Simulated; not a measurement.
# Angle-resolved view of the (001) face of hcp Lu (6-atom slab), part 2 of 3

How far below the vacuum do the levels of the (001) face of hcp Lu (6-atom slab) lie, and where along the normal do they sit?

DFT, PBE, plane-wave PAW, default files, scalar-relativistic (the session's first sound run).

So far, work function, upper face (eV): step 3 (relaxing the atoms) 3.38.

## 4. Bands by layer

This is the main run. States are solved along the surface zone's path and weighed by where they lie along the normal, since photoemission sees the top layers.

Input file input.yaml:

```yaml
crystal:
  lattice:
    - [3.5031, 0.0, 0.0]
    - [-1.75155, 3.033773592, 0.0]
    - [0.0, 0.0, 26.87725]
  atoms:
    - { symbol: Lu, position: [0.3333333333, 0.6666666667, 0.7538968381] }
    - { symbol: Lu, position: [0.6666666667, 0.3333333333, 0.6537708731] }
    - { symbol: Lu, position: [0.3333333333, 0.6666666667, 0.551631956] }
    - { symbol: Lu, position: [0.6666666667, 0.3333333333, 0.448368044] }
    - { symbol: Lu, position: [0.3333333333, 0.6666666667, 0.3462291269] }
    - { symbol: Lu, position: [0.6666666667, 0.3333333333, 0.2461031619] }
kpoints:
  mp_grid: { grid: [12, 12, 1] }
scf:
  occupations: { method: fermi_dirac, width: 0.05 }
  n_extra_bands: 11
hamiltonian:
  xc: pbe
  pseudopotentials: { kind: paw }
output:
  forces: true
  write_potential: true
  volumetric_format: []
  dos:
    projected: true
    de: 0.05
    e_range: [-30, 12]
    method: { smearing: { sigma: 0.15, scheme: gaussian } }
  eigenstates:
    kpoints:
      - [0.33333333, 0.33333333, 0.0]
      - [0.31666667, 0.31666667, 0.0]
      - [0.3, 0.3, 0.0]
      - [0.28333333, 0.28333333, 0.0]
      - [0.26666667, 0.26666667, 0.0]
      - [0.25, 0.25, 0.0]
      # [... 40 more points ...]
      - [0.36666667, 0.26666667, 0.0]
      - [0.35, 0.3, 0.0]
    e_range: [-8.0, 4.0]
    unfold:
      supercell_matrix: [[1, 0, 0], [0, 1, 0], [0, 0, 1]]
      layers:
        axis: 3
        edges: [0.097278, 0.296166, 0.449937, 0.550063, 0.703834, 0.902722]
```

Launch:

```console
$ dft run input.yaml --threads 4 --pin off --max-ram 14336MiB --backend cpu --events-out ev --progress --plain --runs-dir out
```

Run time: 29 s. Hardware: 4 threads of Arm Neoverse V1, shared host; peak memory 1.2 GiB; 1.9 min of CPU time.

This step gave:

| Property | Result |
| --- | --- |
| share of occupied states in no projected shell | 0.003 of the occupied states in the window |
| DOS at the Fermi level | 13.27 states/eV/cell |
| work function, upper face | 3.379 eV |
| work function, lower face | 3.379 eV |

A(k,E), total over k along the path and E. Zero: Fermi level.

Values in eV⁻¹, 12 rows by 16 columns, each cell a mean:
```
 1.8  3.8  5.6  5.4  4.4  5.7  4.8  5.3  4.9  4.6  5.6  4.8  4.9  5.2  3.5  1.8
 6.6  3.9  1.8  3.0  4.3  2.4  2.6  2.5  3.2  4.3  2.4  2.2  2.4  3.4  5.6  6.7
 5.4  7.6  8.6  5.6  3.5  2.6  2.2  2.3  3.2  4.1  5.7  5.2  4.6  4.7  5.2  5.3
 8.7  3.9  2.2  1.3  0.2  0.1  0.1  0.1  0.2  0.5  1.8  2.5  2.0  2.2  4.8  8.7
 0.8  2.8  1.7  1.5  1.2  0.3  0.1  0.1  0.8  1.6  1.5  2.6  4.2  5.0  3.6  0.7
 0.2  1.0  2.2  1.4  1.3  1.7  1.4  1.4  1.8  1.3  1.7  3.1  3.0  1.8  0.3  0.2
 0.3  0.3  1.7  1.9  1.5  1.4  1.4  1.5  1.4  1.5  2.7  1.0  0.3  0.3  0.3  0.3
 1.4  1.4  1.5  3.2  2.8  2.6  2.7  2.6  2.7  3.4  2.2  1.4  1.4  1.4  1.4  1.4
34.4 34.4 34.3 34.5 36.5 36.6 36.1 36.5 36.5 35.3 34.2 34.1 34.1 34.2 34.3 34.4
15.1 15.2 15.4 15.4 15.3 16.2 16.8 16.6 15.6 15.3 15.4 15.3 15.2 15.2 15.2 15.1
 0.4  0.4  0.4  0.4  0.4  0.4  0.5  0.4  0.4  0.4  0.4  0.4  0.4  0.4  0.4  0.4
 0.1  0.1  0.1  0.1  0.1  0.2  0.2  0.2  0.2  0.1  0.1  0.1  0.1  0.1  0.1  0.1
```
Columns: k along the path (Å⁻¹) from 0 to 2.83; rows upwards: E (eV) from -7.7 to 1.92.

A(k,E), top over k along the path and E. Zero: Fermi level.

Ten even steps from '0' (0.0 eV⁻¹) to '9' (13.4 eV⁻¹), each cell a mean:
```
000000000011111000000000000000
001000000100000100000000000000
100000000000000000000000000001
110000100000000000111111111111
001111001111111111000000000000
000110000000000000000000000000
000000000000000000000000000011
000000000000000000000000000000
000000000000000000000000000000
000000000000000000000000000000
000000000000000000000000000000
000000000000000000000000000000
000000000000000000000000000000
000000000000000000000000000000
000000000000000000000000000000
000000000000000000000000000000
999999999999999999999999999999
111111111111111111111111111111
000000000000000000000000000000
000000000000000000000000000000
000000000000000000000000000000
000000000000000000000000000000
```
Columns: k along the path (Å⁻¹) from 0 to 2.83; rows upwards: E (eV) from -7.7 to 1.92.

A(k,E), middle over k along the path and E. Zero: Fermi level.

Ten even steps from '_' (0.0 eV⁻¹) to '@' (11.7 eV⁻¹), each cell a mean:
```
____________..______________________....____________________
__________________________________________________..________
____________________________________________________________
____________________________________________________________
________..__________________________________..______________
......__________________________________________________....
....____________________________________________________....
____________________________________________________________
____________________________________________________________
____________________________________________________________
____________________________________________________________
____________________________________________________________
____________________________________________________________
____________________________________________________________
____________________________________________________________
@@@@@@@@@@@@@@@@@@@@@@@@@@@@@@@@@@@@@@@@@@@@@@@@@@@@@@@@@@@@
__________________..__________....__________________________
____________________________________________________________
____________________________________________________________
____________________________________________________________
____________________________________________________________
____________________________________________________________
```
Columns: k along the path (Å⁻¹) from 0 to 2.83; rows upwards: E (eV) from -7.7 to 1.92.

Peaks of A(k,E) at the labelled points: for each region the eleven nearest the zero at most, each over 6 % of that point's highest, and the highest may be left out; weight and spread sum the levels within three half widths or 0.3 eV, so near peaks share levels. Peaks of the spectral function, the first 40 of 55 rows:

```csv
point,weight on,E (eV),A (1/eV),weight near the peak,rms spread of levels (eV)
K,total,-4.76,88.75,28,0.082
K,total,-0.94,14.17,6,0.118
K,total,-0.74,18.33,9,0.164
K,total,-0.68,18.19,9,0.164
K,total,-0.52,16.04,9,0.176
K,total,-0.26,13.97,5,0.123
K,total,0.36,13.39,4,0.125
K,total,0.6,14.08,6,0.191
K,total,0.82,13.91,4,0.109
K,total,1.16,13.14,2,0
K,top,-5.42,40.62,6.993,0.017
K,top,-0.66,3.461,1.018,0.134
K,top,0.36,3.748,1.497,0.121
K,top,0.6,6.305,1.911,0.167
K,top,0.82,3.052,1.359,0.1
K,top,1.16,2.717,0.41,0
K,middle,-4.92,33.49,5.983,0.023
K,middle,-0.94,2.436,0.991,0.101
K,middle,-0.74,4.04,1.859,0.166
K,middle,-0.52,4.983,1.69,0.149
K,middle,0.82,2.375,0.361,0.016
K,middle,1.16,2.496,0.384,0
Γ,total,-4.92,78.8,29,0.085
Γ,total,-4.78,83.9,29,0.085
Γ,total,-4.04,7.033,1,0
Γ,total,-3.16,6.659,1,0
Γ,total,-2.58,6.532,1,0
Γ,total,0.08,12.87,2,0.001
Γ,total,0.62,6.793,2,0.133
Γ,total,0.88,6.616,2,0.133
Γ,total,1.38,6.74,1,0
Γ,top,-5.42,37.16,7.205,0.029
Γ,top,0.08,5.776,0.905,0.001
Γ,top,1.96,8.836,1.884,0.067
Γ,middle,-5.86,1.806,0.266,0
Γ,middle,-4.92,29.37,6.215,0.038
Γ,middle,0.62,1.984,0.481,0.129
M,total,-1.86,7.32,3,0.189
M,total,-1.62,7.305,3,0.176
M,total,-1.44,6.978,2,0.093
```

The DOS has structure finer than the step of the table below, so its rows give means over 2 eV, whole bins alone (the curve runs from -29.4 to 1.68 eV). Peaks (eV: height): total -26.7: 49.8, -5.4: 101, -4.8: 155; Lu 4f -5.4: 100, -4.8: 154; Lu 5d 0.0: 11.4, 1.4: 10.0; Lu 6s -4.4: 1.06, -3.6: 1.35, -3.0: 1.68, -2.4: 1.77; Lu 6p* 0.1: 1.15, 0.5: 1.17, 1.4: 1.03.

* holds the states left over by the projection beside any projected weight of its own. Table of DOS by E, zero at the Fermi level; means over each step; values in states/eV/cell:

```csv
E (eV),total,Lu 4f,Lu 5d,Lu 6s,Lu 6p*,Lu 5p
-28,7.17,1.8e-4,0.0639,0.0231,0,7.08
-26,10.8,3.5e-4,0.0894,0.0288,0,10.7
-24,0,0,0,0,0,0
-22,0,0,0,0,0,0
-20,0,0,0,0,0,0
-18,0,0,0,0,0,0
-16,0,0,0,0,0,0
-14,0,0,0,0,0,0
-12,0,0,0,0,0,0
-10,0,0,0,0,0,0
-8,0,0,0,0,0,0
-6,18.4,18.2,0.0173,0.202,0.00390,0
-4,25.2,23.8,0.340,1.05,0.0377,0
-2,3.69,0.00717,2.50,1.08,0.106,0
0,7.86,0.0123,6.86,0.422,0.573,0
```

Sums over each group's atoms; a table of it gives point samples, which can step over narrow peaks. The DOS of the group by E, zero at the Fermi level; 7 of 16 lines; values in states/eV:

```csv
E (eV),other layers: Lu 4f,layer 1: Lu 4f,layer 3: Lu 4f,layer 2: Lu 4f,other layers: Lu 5d,layer 1: Lu 5d,layer 3: Lu 5d
-28,0,0,0,0,0,0,0
-27,3.8e-4,6.2e-5,2.0e-4,1.2e-4,0.156,0.0137,0.0925
-26,0,0,0,0,2.1e-5,5.4e-6,4.4e-6
-25,0,0,0,0,0,0,0
-24,0,0,0,0,0,0,0
-23,0,0,0,0,0,0,0
-22,0,0,0,0,0,0,0
-21,0,0,0,0,0,0,0
-20,0,0,0,0,0,0,0
-19,0,0,0,0,0,0,0
-18,0,0,0,0,0,0,0
-17,0,0,0,0,0,0,0
-16,0,0,0,0,0,0,0
-15,0,0,0,0,0,0,0
-14,0,0,0,0,0,0,0
-13,0,0,0,0,0,0,0
-12,0,0,0,0,0,0,0
-11,0,0,0,0,0,0,0
-10,0,0,0,0,0,0,0
-9,0,0,0,0,0,0,0
-8,0,0,0,0,0,0,0
-7,0,0,0,0,0,0,0
-6,6.7e-4,6.5e-4,0,0,7.5e-5,4.0e-5,2.1e-5
-5,46.5,0.839,36.6,9.12,0.0619,0.0102,0.0341
-4,0.00265,3.8e-4,0.00113,0.00114,0.138,0.0366,0.0553
-3,0.00284,7.0e-4,0.00109,0.00105,0.513,0.138,0.171
-2,0.00365,7.9e-4,0.00136,0.00151,1.33,0.392,0.437
-1,0.00388,6.7e-4,0.00149,0.00171,1.69,0.504,0.630
0,0.0102,0.00238,0.00363,0.00415,5.57,2.22,1.68
1,0.00468,6.5e-4,0.00168,0.00235,2.22,0.743,0.806
```

Simulated valence spectra by photon energy, shown to 13 eV, since a deeper line would dwarf them at some energies; the 100 % can be that line's tail at the edge; this run's widths, added to any smearing of the DOS itself: Gaussian 0.35 eV, Lorentzian 0.2 eV. Table of intensity by binding energy, zero at the Fermi level; values in % of the maximum within 13 eV:

```csv
binding energy (eV),21.2 eV,40.8 eV,1486.7 eV,5414.7 eV,9251.7 eV
-1,2.28,1.00,0.121,0.252,0.418
0,67.1,27.3,0.945,4.46,8.38
1,49.5,19.3,0.831,3.62,7.02
2,37.0,14.6,0.881,3.48,7.48
3,14.3,6.16,1.11,2.69,5.92
4,6.14,5.48,4.56,5.43,7.58
5,33.3,69.0,89.1,88.8,88.8
6,3.31,10.6,7.26,7.04,7.18
7,0.568,1.25,0.976,0.984,1.05
8,0.285,0.534,0.404,0.425,0.483
9,0.181,0.317,0.223,0.248,0.306
10,0.128,0.224,0.142,0.170,0.232
11,0.0966,0.177,0.0989,0.130,0.197
12,-,0.152,0.0734,0.108,0.182
```

Maxima picked by a test of local sharpness, so broad peaks and shoulders can be missing; peaks within 0.45 eV of a curve's cut are left out. Valence peaks, by row:

```csv
photon energy (eV),binding energy (eV),height (% of the maximum within 13 eV),main shell,its share (%)
21.2,5.35,28.74,Lu 4f,95.86
21.2,4.85,37.09,Lu 4f,93.28
21.2,0.25,100,Lu 5d,99.39
40.8,27.3,364.5,Lu 5p,99.67
40.8,26.8,250.7,Lu 5p,99.5
40.8,5.4,100,Lu 4f,99.47
40.8,4.85,70.67,Lu 4f,98.59
40.8,0.25,40.32,Lu 5d,99.2
1487,26.75,16.74,Lu 5p,99.65
1487,4.85,100,Lu 4f,99.93
5415,26.75,212.1,Lu 5p,99.85
5415,4.85,100,Lu 4f,99.27
5415,0.25,6.575,Lu 5d,91.71
9252,26.75,632,Lu 5p,99.89
9252,4.85,100,Lu 4f,97.64
9252,0.25,12.35,Lu 5d,87.85
```

From the Fermi level. Table of planar mean, electrostatic potential by z:

```csv
z (Å),"planar mean, electrostatic potential (eV)"
0.0,3.38
0.5,3.38
1.0,3.38
1.5,3.38
2.0,3.38
2.5,3.37
3.0,3.35
3.5,3.30
4.0,3.15
4.5,2.76
5.0,1.70
5.5,-0.904
6.0,-8.42
6.5,-16.5
7.0,-12.6
7.5,-2.66
8.0,0.275
8.5,-3.67
9.0,-13.6
9.5,-15.1
10.0,-5.86
10.5,0.0447
11.0,-0.814
11.5,-8.98
12.0,-16.4
12.5,-11.1
13.0,-1.74
13.5,0.429
14.0,-3.55
14.5,-13.5
15.0,-15.5
15.5,-6.37
16.0,-0.0324
16.5,-0.645
17.0,-8.45
17.5,-16.2
18.0,-11.3
18.5,-1.87
19.0,0.205
19.5,-4.73
20.0,-14.8
20.5,-15.4
21.0,-5.98
21.5,-0.0114
22.0,2.06
22.5,2.89
23.0,3.21
23.5,3.32
24.0,3.36
24.5,3.37
25.0,3.38
25.5,3.38
26.0,3.38
26.5,3.38
```

The spectra weight each projected shell by its atomic cross section (Dirac–Hartree–Slater) and angular factor, for linear light with the analyser at 0° from the polarisation. Broadening, on top of any smearing of the DOS itself: a Gaussian of 0.35 eV and a Lorentzian of 0.2 eV plus 0 times the binding energy (full widths), Fermi edge at 300 K. Each atom is damped by exp[−depth/(λ cos θ)], θ = 45° from the normal, λ from the universal curve. Curves are cut 10 eV under the photon energy, above any shell that the free atom's threshold puts out of reach, or at the lower edge of the window: 11.2 eV at 21.2 eV, 29.4 eV at 40.8 eV, 29.4 eV at 1486.7 eV, 29.4 eV at 5414.7 eV and 29.4 eV at 9251.7 eV. A star in tables and legends marks shells that hold the states left over by the projection (0.3 % of the filled ones), a stand-in for orbitals that the files don't project on. Dipole terms alone, which is rough above 3 keV; no background, satellites or final-state effects.

Share of each shell in the spectrum's area (%), by photon energy:

```csv
shell,21.2 eV,40.8 eV,1486.7 eV,5414.7 eV,9251.7 eV
Lu 6s,0.0,0.1,0.2,1.0,1.6
Lu 5p,0.0,69.8,15.3,67.3,84.3
Lu 5d,81.5,12.0,1.7,3.1,2.3
Lu 4f,18.0,18.1,82.8,28.5,11.8
```

Regions along c: top from 18.9 to 24.3 Å, middle from 12.1 to 14.8 Å. The middle region lies between layers and holds no atom.

States with weight above 0.08 nearest the zero at K of the zone, within the window kept, -5.9 to 2.0 eV (levels that the program groups as degenerate share a row):

```csv
E (eV),"weight, total","weight, top","weight, middle"
-0.75,2.00,0.16,0.54
-0.68,1.00,0.24,0.11
-0.65,1.00,0.28,0.00
-0.56,1.00,0.00,0.16
-0.51,1.00,0.04,0.61
-0.47,1.00,0.00,0.10
-0.27,2.00,0.32,0.17
0.35,2.00,0.55,0.17
0.60,1.00,0.47,0.00
0.60,1.00,0.47,0.00
```

The largest force component on a free atom is 0.002 eV/Å, so the atoms are at rest for these settings too. At the Fermi level the DOS is 13.27 states/eV a cell, and on the broadened curves Lu 5d holds 86 % of the total there.

## 5. With spin–orbit coupling

This step: DFT, PBE, plane-wave PAW, default files, with spin-orbit coupling.

Spin–orbit coupling splits and shifts levels of heavy atoms, so the bands are solved again with spinors.

Input file input.yaml:

```yaml
crystal:
  lattice:
    - [3.5031, 0.0, 0.0]
    - [-1.75155, 3.033773592, 0.0]
    - [0.0, 0.0, 26.87725]
  atoms:
    - { symbol: Lu, position: [0.3333333333, 0.6666666667, 0.7538968381] }
    - { symbol: Lu, position: [0.6666666667, 0.3333333333, 0.6537708731] }
    - { symbol: Lu, position: [0.3333333333, 0.6666666667, 0.551631956] }
    - { symbol: Lu, position: [0.6666666667, 0.3333333333, 0.448368044] }
    - { symbol: Lu, position: [0.3333333333, 0.6666666667, 0.3462291269] }
    - { symbol: Lu, position: [0.6666666667, 0.3333333333, 0.2461031619] }
kpoints:
  mp_grid: { grid: [12, 12, 1] }
  band_path:
    path:
      - [0.3333333333333, 0.3333333333333, 0.0]
      - [0.0, 0.0, 0.0]
      - [0.5, 0.0, 0.0]
      - [0.3333333333333, 0.3333333333333, 0.0]
    npoints: 20
scf:
  occupations: { method: fermi_dirac, width: 0.05 }
  n_extra_bands: 22
hamiltonian:
  xc: pbe
  pseudopotentials: { kind: paw_fr }
output:
  forces: true
  write_potential: true
  volumetric_format: []
  fatbands: true
magnetization:
  noncollinear: true
  spin_orbit: true
```

The job ended after 11 min (4 threads; peak memory 4.3 GiB; 42 min of CPU time).

Numbers from this step:

```yaml
free_energy: -88495.9263 eV
energy_at_zero_smearing: -88495.8719 eV
smearing_term_ts: 0.1089 eV
fermi_energy: 7.214 eV
work_function_upper_face: 3.388 eV
work_function_lower_face: 3.388 eV
```

The electronic bands at the labelled points (eV, zero at the Fermi level; # counts the bands kept):

```csv
point,#17,#18,#21,#22,#23,#24,#25,#26
K,-0.61,-0.61,-0.39,-0.39,-0.34,-0.34,-0.18,-0.18
halfway,-0.23,-0.23,0.02,0.02,0.27,0.27,0.30,0.30
Γ,0.08,0.08,0.60,0.60,0.88,0.88,1.36,1.36
halfway,-0.16,-0.16,0.05,0.05,0.37,0.37,0.58,0.58
M,-0.69,-0.69,-0.29,-0.29,-0.09,-0.09,-0.07,-0.07
halfway,-0.58,-0.58,-0.28,-0.28,-0.07,-0.07,0.08,0.08
K,-0.61,-0.61,-0.39,-0.39,-0.34,-0.34,-0.18,-0.18
```

Side by side:

```csv
quantity,this run,base run,difference
"work function, upper face (eV)",3.388,3.3786,0.00940
"work function, lower face (eV)",3.388,3.3786,0.00940
```

Of the bands kept, 10 cross the Fermi level on this path (spinor bands, one electron each).

(Part 2 of 3 ends here.)

[Logs are printed without paths, hosts, clocks, repeated set-up lines and the standing remarks that a program may print on its own settings, such as how far it seeks lower states.]

[Hosts, paths, dates, database ids (printed as entryN), source tags and the programs' standing remarks are cut or masked in the printed files.]

[Maps of the electrostatic potential energy from the program leave out the sawtooth potential of an applied field or a dipole correction, so their vacuum need not be flat; work functions include it.]
